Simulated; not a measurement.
# Bands by layer and vacuum level of the (111) face of CsCl-type MgRh (slab Mg6Rh5), part 2 of 3

How far below the vacuum do the levels of the (111) face of CsCl-type MgRh (slab Mg6Rh5) lie, and where along the normal do they sit?

DFT, PBEsol, plane-wave PAW, default files, scalar-relativistic (the session's first sound run).

So far, work function, upper face (eV): step 3 (relaxing the atoms) 3.62.

### 4. Layer-resolved bands, DOS and potential (continued)

A(k,E), total over k along the path and E. Zero: Fermi level.

Ten even steps from '_' (0.0 eV⁻¹) to '@' (13.4 eV⁻¹), each cell a mean:
```
--::::..::::......::..........::::....::::__________....::--
::::::........::::______________..::::..__::::::::....::::::
..::..::..::......................................::::::....
______....__....____________________........________________
::....__..--::....________________..::....::::::::::::::::::
__..::::::..______....::::::::::..____....................__
--::..::....::::::::::::::::::::::..::::--::::........::::--
==++**++++**++++**####%%%%%%########++----==++++++++++++++==
@@%%%%####**####**++++++====++++++**##%%%%%%######%%@@@@@@@@
##********++====------========--====++==++++##%%##********##
======++++++--::::::----::::--::::..::--++**++++++==++++====
==++==++++**%%%%%%**++++++++++**##%%%%##****++++++++++++++==
======--::::::--==**++++++++++**++==--::::::::..::::::--====
::------==--::::::::::::::::::::::::::::--::::..::::--==--::
--::....____....__________________..........--::::::--::----
____..__..________................______......::::::..______
______..____..________________________..__..________________
__________..____....____________....____..__________________
____________....____..........______..______________________
__________________....________....__________________________
____________________________________________________________
____________________________________________________________
```
Columns: k along the path (Å⁻¹) from 0 to 2.26; rows upwards: E (eV) from -7.7 to 3.28.

A(k,E), top over k along the path and E. Zero: Fermi level.

Values in eV⁻¹, 12 rows by 16 columns, each cell a mean:
```
1.31 1.06 0.83 0.70 0.87 0.41 0.30 0.29 0.60 0.81 0.83 0.79 0.91 0.64 0.86 1.29
0.50 0.53 0.68 0.71 0.48 0.32 0.37 0.35 0.33 0.51 0.58 0.40 0.34 0.53 0.59 0.51
0.66 0.78 0.84 0.75 0.39 0.24 0.08 0.10 0.35 0.53 0.80 0.88 0.99 0.95 0.73 0.69
1.07 0.91 0.67 0.69 0.69 0.82 0.96 0.92 0.69 0.65 0.96 0.94 0.74 0.70 0.92 1.11
2.48 2.60 2.53 2.51 2.57 2.46 2.44 2.45 2.40 2.44 2.27 2.39 2.46 2.64 2.61 2.43
2.14 2.02 2.09 1.70 1.23 1.47 1.61 1.59 1.39 1.42 1.82 2.15 2.39 2.10 1.99 2.15
1.62 1.53 1.41 1.64 1.93 1.77 1.74 1.73 1.87 1.87 1.53 1.33 1.24 1.42 1.55 1.58
1.15 0.86 0.72 0.69 0.47 0.47 0.45 0.47 0.48 0.58 0.70 0.75 0.88 0.89 0.96 1.15
0.10 0.30 0.36 0.21 0.30 0.35 0.38 0.36 0.33 0.24 0.33 0.44 0.37 0.35 0.24 0.07
0.01 0.02 0.17 0.33 0.36 0.32 0.21 0.25 0.35 0.37 0.27 0.09 0.02 0.02 0.02 0.01
0.01 0.01 0.01 0.07 0.18 0.22 0.34 0.28 0.20 0.15 0.03 0.01 0.01 0.01 0.01 0.01
0.01 0.01 0.01 0.01 0.01 0.02 0.04 0.03 0.01 0.01 0.01 0.01 0.01 0.01 0.01 0.01
```
Columns: k along the path (Å⁻¹) from 0 to 2.26; rows upwards: E (eV) from -7.7 to 3.28.

A(k,E), middle over k along the path and E. Zero: Fermi level.

Values in eV⁻¹, 12 rows by 16 columns, each cell a mean:
```
1.4 1.0 0.9 0.8 1.0 0.4 0.1 0.1 0.7 1.1 0.7 0.6 0.6 0.3 0.6 1.3
0.8 0.9 0.9 1.0 0.7 0.3 0.4 0.3 0.4 0.7 1.0 0.7 0.6 0.8 1.0 0.8
0.8 0.7 0.8 0.8 0.3 0.3 0.1 0.2 0.3 0.6 0.7 0.9 1.1 1.0 0.7 0.8
1.1 1.1 1.0 1.3 1.7 2.1 2.3 2.2 1.8 1.5 2.0 1.8 1.5 1.3 1.2 1.1
5.2 5.2 5.0 4.6 4.4 4.4 4.6 4.5 4.3 4.4 4.2 4.6 4.5 4.9 5.2 5.1
3.7 3.5 3.2 2.3 1.5 1.4 1.2 1.3 1.4 1.7 2.4 3.3 4.0 3.4 3.4 3.8
3.0 3.0 3.3 4.2 4.7 4.6 4.4 4.4 4.7 4.6 3.9 3.2 3.1 3.3 3.1 3.0
3.1 2.2 2.0 1.7 1.4 1.5 1.6 1.6 1.5 1.6 1.8 1.7 1.5 1.5 2.0 3.1
0.4 0.9 0.4 0.2 0.4 0.4 0.4 0.4 0.4 0.3 0.4 0.9 1.4 1.4 1.0 0.3
0.0 0.1 0.7 0.6 0.3 0.3 0.2 0.2 0.3 0.4 0.7 0.4 0.0 0.0 0.0 0.0
0.0 0.0 0.0 0.3 0.7 0.7 0.7 0.7 0.7 0.6 0.1 0.0 0.0 0.0 0.0 0.0
0.0 0.0 0.0 0.0 0.0 0.1 0.2 0.1 0.0 0.0 0.0 0.0 0.0 0.0 0.0 0.0
```
Columns: k along the path (Å⁻¹) from 0 to 2.26; rows upwards: E (eV) from -7.7 to 3.28.

Peaks of A(k,E) at the labelled points: for each region the eleven nearest the zero at most, each over 6 % of that point's highest, and the highest may be left out; weight and spread sum the levels within three half widths or 0.3 eV, so near peaks share levels. Peaks of the spectral function, the first 40 of 99 rows:

```csv
point,weight on,E (eV),A (1/eV),weight near the peak,rms spread of levels (eV)
K,total,-2.04,8.068,2,0.061
K,total,-1.92,8.253,4,0.164
K,total,-1.66,14.26,7,0.173
K,total,-1.44,21.77,6,0.108
K,total,-0.88,21.36,9,0.084
K,total,-0.78,25.38,9,0.084
K,total,-0.72,26.79,9,0.084
K,total,-0.06,17.2,3,0.019
K,total,0.96,12.87,2,0
K,total,2.18,6.689,1,0
K,total,2.5,12.93,2,0
K,top,-2.54,4.572,1.134,0.077
K,top,-2.04,2.647,0.751,0.06
K,top,-1.92,3.218,1.105,0.152
K,top,-1.66,2.739,1.791,0.198
K,top,-1.44,5.334,1.362,0.1
K,top,-0.88,5.472,2.167,0.084
K,top,-0.78,6.141,2.167,0.084
K,top,-0.06,5.949,1.011,0.018
K,top,0.96,4.014,0.624,0
K,top,2.18,1.946,0.292,0
K,top,2.5,3.373,0.519,0
K,middle,-2.54,4.903,1.689,0.076
K,middle,-2.04,2.672,0.479,0.055
K,middle,-1.92,1.769,1.757,0.155
K,middle,-1.66,8.671,3.373,0.136
K,middle,-1.44,10.96,3.234,0.114
K,middle,-0.88,10.25,4.597,0.083
K,middle,-0.72,14.59,4.597,0.083
K,middle,-0.08,5.427,0.96,0.02
K,middle,0.96,4.733,0.734,0
K,middle,2.18,2.723,0.405,0
K,middle,2.5,6.065,0.945,0
Γ,total,-2.58,14.71,6,0.169
Γ,total,-2.44,14.52,4,0.072
Γ,total,-2.02,13.27,2,0
Γ,total,-1.44,11.31,4,0.129
Γ,total,-1.2,13.55,4,0.129
Γ,total,-0.78,13.85,5,0.137
Γ,total,-0.62,10.28,8,0.155
```

The DOS has structure finer than the step of the table below, so its rows give means over 0.5 eV, whole bins alone (the curve runs from -8.62 to 4.67 eV). Peaks (eV: height): total -3.52: 9.66, -2.52: 20.2, -0.72: 22.7, 2.08: 6.29; Rh 4d -2.52: 17.3, -0.82: 20.6; Mg 3s -3.52: 2.43, -2.73: 1.59, 0.28: 1.10, 2.08: 1.11; Rh 5s -4.22: 1.49, -2.62: 1.44, 0.88: 1.47, 2.08: 1.59; Mg 3p* 1.18: 1.17, 3.48: 2.25.

* holds the states left over by the projection beside any projected weight of its own, shared among the starred shells. DOS against E, zero at the Fermi level; means over each step; values in states/eV/cell:

```csv
E (eV),total,Rh 4d,Mg 3s,Rh 5s,Mg 3p*,Rh 5p*
-7.5,0,0,0,0,0,0
-7.0,0.0828,1.1e-4,0.0383,0.0440,1.2e-4,2.7e-4
-6.5,0.589,0.00218,0.271,0.312,9.9e-4,0.00302
-6.0,0.911,0.0136,0.415,0.472,0.00228,0.00764
-5.5,1.42,0.0482,0.636,0.719,0.00467,0.0146
-5.0,1.54,0.112,0.647,0.755,0.00612,0.0180
-4.5,2.42,0.361,0.936,1.08,0.0127,0.0291
-4.0,3.99,1.41,1.27,1.25,0.0241,0.0413
-3.5,7.94,4.85,1.93,1.02,0.0636,0.0760
-3.0,8.64,6.40,1.31,0.684,0.122,0.119
-2.5,18.2,15.4,1.13,1.06,0.303,0.277
-2.0,11.7,10.4,0.400,0.281,0.312,0.268
-1.5,14.6,13.2,0.567,0.328,0.287,0.246
-1.0,21.3,19.4,0.815,0.594,0.284,0.247
-0.5,17.2,15.0,0.882,0.711,0.308,0.270
0.0,6.36,4.43,0.978,0.472,0.259,0.225
0.5,3.99,1.70,0.819,0.807,0.358,0.304
1.0,4.82,1.06,0.838,1.11,0.985,0.825
1.5,2.58,0.481,0.361,0.441,0.708,0.592
2.0,4.46,1.13,0.734,1.04,0.848,0.708
2.5,5.05,0.919,0.808,0.862,1.34,1.12
3.0,4.61,0.536,0.831,0.636,1.42,1.19
3.5,4.98,0.392,0.587,0.473,1.92,1.60
4.0,3.31,0.199,0.252,0.256,1.42,1.18
```

Sums over each group's atoms; a table of it gives point samples, which can step over narrow peaks. The DOS of the group by E, zero at the Fermi level; 7 of 10 lines; values in states/eV:

```csv
E (eV),other layers: Rh 4d,layer 2: Rh 4d,middle: Rh 4d,other layers: Rh 5s,other layers: Mg 3s,middle: Mg 3s,layer 1: Mg 3s
-8,0,0,0,0,0,0,0
-7,2.0e-5,1.1e-5,0,0.00932,0.00296,0.00750,5.4e-4
-6,0.00648,0.00280,0.00145,0.248,0.0932,0.159,0.0218
-5,0.0575,0.0160,0.0321,0.501,0.217,0.199,0.0621
-4,0.594,0.139,0.300,0.648,0.329,0.445,0.158
-3,3.87,0.873,0.962,0.298,0.544,0.217,0.327
-2,5.58,2.40,1.61,0.146,0.143,0.0533,0.102
-1,11.4,4.58,3.61,0.265,0.371,0.127,0.279
0,2.39,0.693,0.837,0.246,0.388,0.200,0.311
1,0.670,0.207,0.222,0.633,0.318,0.265,0.133
2,0.823,0.189,0.399,0.843,0.401,0.0943,0.291
3,0.305,0.110,0.0617,0.333,0.281,0.220,0.225
4,0.127,0.0330,0.0375,0.0970,0.0627,0.100,0.0279
```

This run's widths, added to any smearing of the DOS itself: Gaussian 0.6 eV, Lorentzian 0.1 eV plus 0.05 an eV of depth. The intensity by binding energy, zero at the Fermi level; values in % of the maximum within 13 eV:

```csv
binding energy (eV),21.2 eV,150 eV,1486.7 eV,5414.7 eV,8047.8 eV
-1.0,1.39,1.42,1.41,1.45,1.50
-0.5,3.65,3.76,3.72,3.87,4.00
0.0,24.2,24.8,24.7,25.7,26.6
0.5,77.6,77.7,78.2,79.1,80.0
1.0,99.2,99.3,99.2,99.0,98.9
1.5,76.3,76.6,76.0,75.7,75.4
2.0,64.1,64.3,64.2,64.5,64.9
2.5,68.3,68.9,69.5,71.9,74.1
3.0,42.2,44.2,43.6,47.0,50.1
3.5,25.1,28.2,26.7,31.4,35.7
4.0,12.1,15.4,13.7,19.2,24.5
4.5,4.56,7.39,5.89,10.8,15.6
5.0,2.17,4.38,3.20,7.09,10.9
5.5,1.27,3.11,2.12,5.35,8.49
6.0,0.804,2.11,1.41,3.74,5.99
6.5,0.539,1.33,0.914,2.34,3.73
7.0,0.380,0.718,0.542,1.15,1.75
7.5,0.288,0.409,0.346,0.562,0.771
8.0,0.233,0.297,0.264,0.378,0.488
8.5,0.194,0.237,0.215,0.291,0.363
```

Maxima picked by a test of local sharpness, so broad peaks and shoulders can be missing; peaks within 0.45 eV of a curve's cut are left out. Valence peaks, by row:

```csv
photon energy (eV),binding energy (eV),height (% of the maximum within 13 eV),main shell,its share (%)
21.2,2.4,69.82,Rh 4d,99.51
21.2,0.95,100,Rh 4d,99.69
150,2.4,70.23,Rh 4d,94.94
150,0.95,100,Rh 4d,96.9
1487,2.4,70.8,Rh 4d,97.89
1487,0.9,100,Rh 4d,98.75
5415,2.4,72.78,Rh 4d,92.04
5415,0.9,100,Rh 4d,95.29
8048,2.45,74.75,Rh 4d,86.18
8048,0.9,100,Rh 4d,92.06
```

The planar mean, electrostatic potential oscillates, so the rows of the table below give means over windows of 1.72 Å about each position, cut where the curve ends. Its maxima inside the range that stand out by 2 % of the span (Å: eV): 8.9: -7.85, 10.6: -7.06, 12.3: -7.06, 14.1: -7.85. Its minima: 8.0: -10.3, 9.6: -9.83, 11.5: -9.75, 13.3: -9.83, 14.9: -10.3.

From the Fermi level. Table of planar mean, electrostatic potential by z; means over each step:

z (Å), planar mean, electrostatic potential (eV) and a bar from the least value:
```
     0.86        3.6 ##############################
     2.58        3.6 ##############################
     4.30        3.6 ##############################
     6.02        1.2 ########################
     7.74       -8.5 #
     9.46       -8.8 #
    11.18       -8.5 #
    12.90       -8.5 #
    14.62       -9.1 
    16.34       -2.0 #################
    18.06        3.4 #############################
    19.78        3.6 ##############################
    21.50        3.6 ##############################
```

Shapes are the site's partial DOS without matrix elements, which overweights lines from ligand s bands. The intensity by emission energy less the core level's binding energy, zero at the Fermi level; read off at these points; values in % of the unpolarised maximum:

```csv
emission energy less the core level's binding energy (eV),"Mg L2,3",Rh L-beta2
-8.500,0.639,4.16
-8.250,0.764,4.50
-8.000,0.942,4.89
-7.750,1.22,5.33
-7.500,1.72,5.83
-7.250,2.88,6.41
-7.000,5.56,7.08
-6.750,10.0,7.87
-6.500,14.8,8.79
-6.250,19.1,9.89
-6.000,24.3,11.2
-5.750,30.2,12.8
-5.500,34.6,14.7
-5.250,37.5,17.0
-5.000,40.4,19.9
-4.750,46.0,23.4
-4.500,54.4,27.7
-4.250,63.8,32.8
-4.000,76.5,38.8
-3.750,93.8,45.6
-3.500,98.7,53.1
-3.250,86.9,61.0
-3.000,79.7,69.1
-2.750,76.5,76.8
-2.500,64.1,83.6
-2.250,45.0,89.3
-2.000,30.6,93.8
-1.750,27.9,97.2
-1.500,35.0,99.4
-1.325,41.1,100.0
-1.250,43.2,99.9
-1.000,48.7,97.7
-0.750,51.9,92.3
-0.500,53.0,84.0
-0.250,48.1,73.5
0.000,29.7,62.2
0.250,8.86,51.5
0.500,1.55,42.2
0.750,0.644,34.5
1.000,0.512,28.4
1.250,0.438,23.7
```

Shapes are the site's partial DOS without matrix elements, which overweights lines from ligand s bands. Emission peaks, by row:

```csv
line,energy (eV),height (%)
"Mg L2,3",-3.55,100
"Mg L2,3",-0.55,53.1
Rh L-beta2,-1.3,100
```

Recipe: projected DOS times atomic cross section and asymmetry factor (unpolarised light, 60° from the beam), occupied states only, Fermi edge at 300 K, a Lorentzian width of 0.1 eV growing by 0.05 eV per eV of binding energy, and a resolution of 0.6 eV. Each atom is damped by exp[−depth/(λ cos θ)], θ = 45° from the normal, λ from the universal curve. Curves are cut 10 eV under the photon energy, above any shell that the free atom's threshold puts out of reach, or at the lower edge of the window: 8.7 eV at 21.2 eV, 8.7 eV at 150 eV, 8.7 eV at 1486.7 eV, 8.7 eV at 5414.7 eV and 8.7 eV at 8047.8 eV. A star in tables and legends marks shells that hold the states left over by the projection (2.9 % of the filled ones), a stand-in for orbitals that the files don't project on. Matrix elements of the solid and inelastic losses aren't modelled, nor non-dipole terms, which matter above 3 keV.

How the area divides among the shells (%):

```csv
shell,21.2 eV,150 eV,1486.7 eV,5414.7 eV,8047.8 eV
Mg 3s,0.6,5.1,1.6,3.3,4.2
Rh 5s,0.1,2.3,1.8,9.1,15.8
Rh 4d,99.2,92.1,96.5,87.3,79.5
```

Cross sections used, in Mb an electron:

```csv
shell,21.2 eV,150 eV,1486.7 eV,5414.7 eV,8047.8 eV
Mg 3s,0.12,0.016,1.8e-4,6.3e-6,2.0e-6
Rh 5s,0.015,0.0092,2.5e-4,2.2e-5,9.4e-6
Rh 4d,3.0,0.045,0.0015,2.4e-5,5.4e-6
```

Regions along c: top from 13.7 to 19.9 Å, middle from 9.3 to 13.7 Å.

States with weight above 0.08 nearest the zero at K of the zone, within the window kept, -6.8 to 3.3 eV (levels that the program groups as degenerate share a row):

```csv
E (eV),"weight, total","weight, top","weight, middle"
-1.42,1.00,0.19,0.61
-0.94,1.00,0.28,0.42
-0.89,2.00,0.52,0.94
-0.80,2.00,0.47,1.04
-0.76,1.00,0.28,0.43
-0.71,2.00,0.41,1.15
-0.70,1.00,0.20,0.60
-0.10,1.00,0.25,0.50
-0.05,2.00,0.77,0.46
0.96,2.00,0.62,0.73
```

States with weight above 0.08 nearest the zero at Γ of the zone, within the window kept, -6.8 to 3.3 eV (levels that the program groups as degenerate share a row):

```csv
E (eV),"weight, total","weight, top","weight, middle"
-1.47,1.00,0.43,0.14
-1.43,1.00,0.47,0.07
-1.19,2.00,0.61,0.78
-0.79,2.00,0.57,0.84
-0.62,1.00,0.25,0.50
-0.48,2.00,0.62,0.74
-0.47,1.00,0.12,0.76
-0.38,2.00,0.26,1.45
0.31,1.00,0.37,0.26
0.32,2.00,0.38,1.22
```

States with weight above 0.08 nearest the zero at M of the zone, within the window kept, -6.8 to 3.3 eV (levels that the program groups as degenerate share a row):

```csv
E (eV),"weight, total","weight, top","weight, middle"
-1.06,1.00,0.29,0.41
-0.81,1.00,0.28,0.43
-0.74,1.00,0.21,0.56
-0.62,1.00,0.27,0.45
-0.60,1.00,0.24,0.50
-0.32,1.00,0.31,0.37
-0.23,1.00,0.17,0.66
0.09,1.00,0.23,0.52
0.64,1.00,0.36,0.27
0.98,1.00,0.34,0.31
```

The largest force component on a free atom is 0.003 eV/Å, so the atoms are at rest for these settings too. At the Fermi level the DOS is 5.45 states/eV a cell, and on the broadened curves Rh 4d holds 66 % of the total there.

The run (SCF, states at listed k-points and DOS, PBEsol, Mg6Rh5, 11 atoms, k-mesh 12×12×1, cutoff 420 eV) took 31 s on 4 threads of Arm Neoverse V1, shared host.

[end of part 2 of 3]

[Logs are printed without paths, hosts, clocks, repeated set-up lines and the standing remarks that a program may print on its own settings, such as how far it seeks lower states.]

[Hosts, paths, dates, database ids (printed as entryN), source tags and the programs' standing remarks are cut or masked in the printed files.]

[Maps of the electrostatic potential energy from the program leave out the sawtooth potential of an applied field or a dipole correction, so their vacuum need not be flat; work functions include it.]
